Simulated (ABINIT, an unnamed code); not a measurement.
# Au (Gold): electron-phonon coupling, part 2 of 2

How strong is the electron-phonon coupling in Au (Gold)?

ABINIT 10.8.3; DFT PBE, scalar-relativistic, plane waves, PseudoDojo norm-conserving pseudopotentials.

So far, electron-phonon coupling constant: step 10 (electron-phonon sums) 0.201; step 11 (integration Gaussian, broadening 0.005 Ha) 0.184; step 12 (integration Gaussian, broadening 0.01 Ha) 0.198. Also logarithmic mean frequency weighted by the coupling (K): step 10 112; step 11 102; step 12 102.

The database entry behind the starting cell differs from later determinations by our own check (0.1 to 0.3 % short, probably kX units), so it need not match the best structure at ambient conditions.

## (13) The ways of summing compared (continued)

λ by way of summing:

| Fermi-surface sums | lambda (q mesh) | ω_log (K) |
| --- | --- | --- |
| tetrahedra | 0.2006 | 112.3 |
| Gaussian 0.005 Ha | 0.1845 | 102.2 |
| Gaussian 0.01 Ha | 0.1982 | 102.4 |

An estimate of Tc was made after this but is left out, as negligible.

On the q mesh λ spans 0.18 to 0.20, so the totals agree within 9 %; the q mesh is not tested by this.

## (14) The same in the unnamed code

A second program on the same cell, potentials, cutoff and meshes tests the implementation of the phonon response, not its convergence. Its couplings are summed in its own way.

This step: DFT PBE, scalar-relativistic, plane waves, PseudoDojo norm-conserving pseudopotentials (unnamed code).

The input, input.yaml:

```yaml
crystal:
  lattice:
    - [0.0, 2.0776483797, 2.0776483797]
    - [2.0776483797, 0.0, 2.0776483797]
    - [2.0776483797, 2.0776483797, 0.0]
  atoms:
    - { symbol: Au, position: [0.0, 0.0, 0.0] }
kpoints:
  mp_grid: { grid: [12, 12, 12] }
hamiltonian:
  xc: pbe
  pseudopotentials: { kind: nc, accuracy: standard }
scf:
  occupations: { method: gaussian, width: 0.27211 }
output:
  eigenvalues: true
basis:
  ecutwfc: 870.764
phonons:
  method: dfpt
  qmesh: [4, 4, 4]
  temperatures: { t_max: 1000, t_step: 50 }
  qpath:
    path:
      - [[0.0, 0.0, 0.0], [0.5, 0.0, 0.5], [0.625, 0.25, 0.625]]
      - [[0.375, 0.375, 0.75], [0.0, 0.0, 0.0], [0.5, 0.5, 0.5], [0.5, 0.25, 0.75], [0.5, 0.0, 0.5]]
    npoints: 10
  electrical_resistivity: { temperatures: [77, 300], mesh: [24, 24, 24] }
```

Command:

```
dft run input.yaml --threads 8 --pin off --max-ram 16384MiB --backend cpu --events-out ev --progress --plain --runs-dir out
```

The job ended after 53 s (8 threads of INTEL XEON PLATINUM 8581C at 2.30GHz (Emerald Rapids), shared host; peak memory 2.6 GiB; 6.2 min of CPU time).

Read from the output:

```yaml
sum_rule_residual_before_enforcement: 1.04e-4 eV/Å²
mean_frequency: 79.2 cm⁻¹
debye_temperature_second_moment: 158 K
logarithmic_mean_frequency: 72.9 cm⁻¹
electron_phonon_coupling_constant: 0.1964
logarithmic_mean_frequency_weighted_by_the_coupling: 97 K
lowest_mode_on_the_q_mesh_acoustic_ones_at_the_zone_centre_apart: 33.53 cm⁻¹
zero_point_energy_per_atom: 14.74 meV
vibrational_entropy_at_300_k: 51.35 J/(mol atoms K)
```

The alpha^2 F by phonon energy; read off at these points:

phonon energy (meV), alpha^2 F and a bar:
```
     0.50      0.000 
     1.00      0.001 
     1.50      0.002 
     2.00      0.003 #
     2.50      0.005 #
     3.00      0.006 #
     3.50      0.008 ##
     4.00      0.011 ##
     4.50      0.014 ###
     5.00      0.019 ####
     5.50      0.025 #####
     6.00      0.035 #######
     6.50      0.055 ##########
     7.00      0.086 ################
     7.50      0.110 #####################
     8.00      0.138 ##########################
     8.50      0.154 #############################
     9.00      0.157 ##############################
     9.50      0.085 ################
    10.00      0.078 ###############
    10.50      0.076 ###############
    11.00      0.072 ##############
    11.50      0.066 #############
    12.00      0.057 ###########
    12.50      0.046 #########
    13.00      0.011 ##
    13.50      0.033 ######
    14.00      0.063 ############
    14.50      0.113 ######################
    15.00      0.115 ######################
    15.24      0.117 ######################
    15.50      0.084 ################
    16.00      0.053 ##########
    16.50      0.024 #####
    17.00      0.004 #
```

## (15) Side by side: ABINIT PseudoDojo and the unnamed code, PseudoDojo

Numbers from this step:

```
root-mean-square difference             : 0.09 cm⁻¹
largest difference                      : 0.12 cm⁻¹
root-mean-square difference on the path : 0.1 cm⁻¹
largest difference on the path          : 0.1 cm⁻¹
```

The 12 of 21 modes that differ most. Frequencies side by side:

| q (reciprocal lattice) | mode | ABINIT PseudoDojo (cm⁻¹) | unnamed code, PseudoDojo (cm⁻¹) |
| --- | --- | --- | --- |
| 0.25 0 0 | 1 | 33.65 | 33.53 |
| 0.25 0 0 | 2 | 33.65 | 33.53 |
| 0.5 0 0 | 1 | 53.82 | 53.73 |
| 0.5 0 0 | 2 | 53.82 | 53.73 |
| 0.25 0.25 0 | 1 | 48.95 | 48.85 |
| 0.25 0.25 0 | 2 | 48.95 | 48.85 |
| -0.25 0.25 0 | 2 | 76.92 | 76.82 |
| 0.5 0.5 0 | 1 | 76.61 | 76.51 |
| 0.5 0.5 0 | 2 | 76.61 | 76.51 |
| 0.5 0.5 0 | 3 | 133.9 | 133.8 |
| -0.25 0.5 0.25 | 2 | 104.1 | 104 |
| -0.25 0.5 0.25 | 3 | 104.1 | 104 |

The two runs side by side. Further quantities:

| quantity | ABINIT PseudoDojo | unnamed code, PseudoDojo |
| --- | --- | --- |
| λ | 0.2006 | 0.196 |
| ω_log (K) | 112.3 | 97 |

The interpolated bands of the two lie on top of each other.

At the solved wavevectors the largest difference (acoustic modes at Γ apart) is 0.09 % of the highest mode; λ differs by 2.3 %.

## (16) Outcome

```json
{
 "space group after relaxation": "Fm-3m",
 "volume per atom": "17.9 Å³",
 "q mesh": "4×4×4",
 "lowest mode on the q mesh (acoustic ones at the zone centre apart)": "33.6 cm⁻¹",
 "zero-point energy per atom": "14.8 meV",
 "heat capacity at 300 K": "24.6 J/(mol atoms K)",
 "vibrational entropy at 300 K": "51.3 J/(mol atoms K)",
 "electron-phonon coupling constant": "0.201",
 "logarithmic mean frequency weighted by the coupling": "112.3 K",
 "density of states at the Fermi level": "0.294 states/eV/cell",
 "imaginary modes on the q mesh": "none",
 "largest difference from the unnamed code, PseudoDojo": "0.12 cm⁻¹"
}
```

What this shows: The electron-phonon coupling of Au (Gold) is weak, λ = 0.20 with ω_log = 112 K; the meshes were not tested. Au (Gold) is dynamically stable on the 4×4×4 mesh; its spectrum reaches 139 cm⁻¹. The base run prints -1.6 GPa, mostly the error of a finite basis; the relaxation, with a smoothed and higher cutoff, had brought the cell to rest. An error of this size shows a cutoff that is short for these files. λ is 0.20 by tetrahedra on the dense mesh and 0.20 by the unnamed code's sums without a broadening; neither is converged in the meshes. ABINIT PseudoDojo and the unnamed code, PseudoDojo agree to 0.12 cm⁻¹ (0.09 % of the highest mode compared) on all solved modes but the acoustic ones at Γ. These are harmonic frequencies at zero temperature: anharmonic shifts and linewidths and thermal expansion are left out. Spin-orbit coupling is left out, which can matter for the heavy elements here. In a metal the frequencies hang on the k mesh and the smearing, most of all near Kohn anomalies. The unnamed code warns that the cutoff lies 16 % under the one recommended for these files; agreement at one cutoff is not convergence.

[Host names and launcher messages were left out of these logs when they were recorded.]

[Logs are printed without paths, hosts, clocks, repeated set-up lines and the standing remarks that a program may print on its own settings, such as how far it seeks lower states.]

[Hosts, paths, dates, database ids (printed as entryN), source tags and the programs' standing remarks are cut or masked in the printed files.]
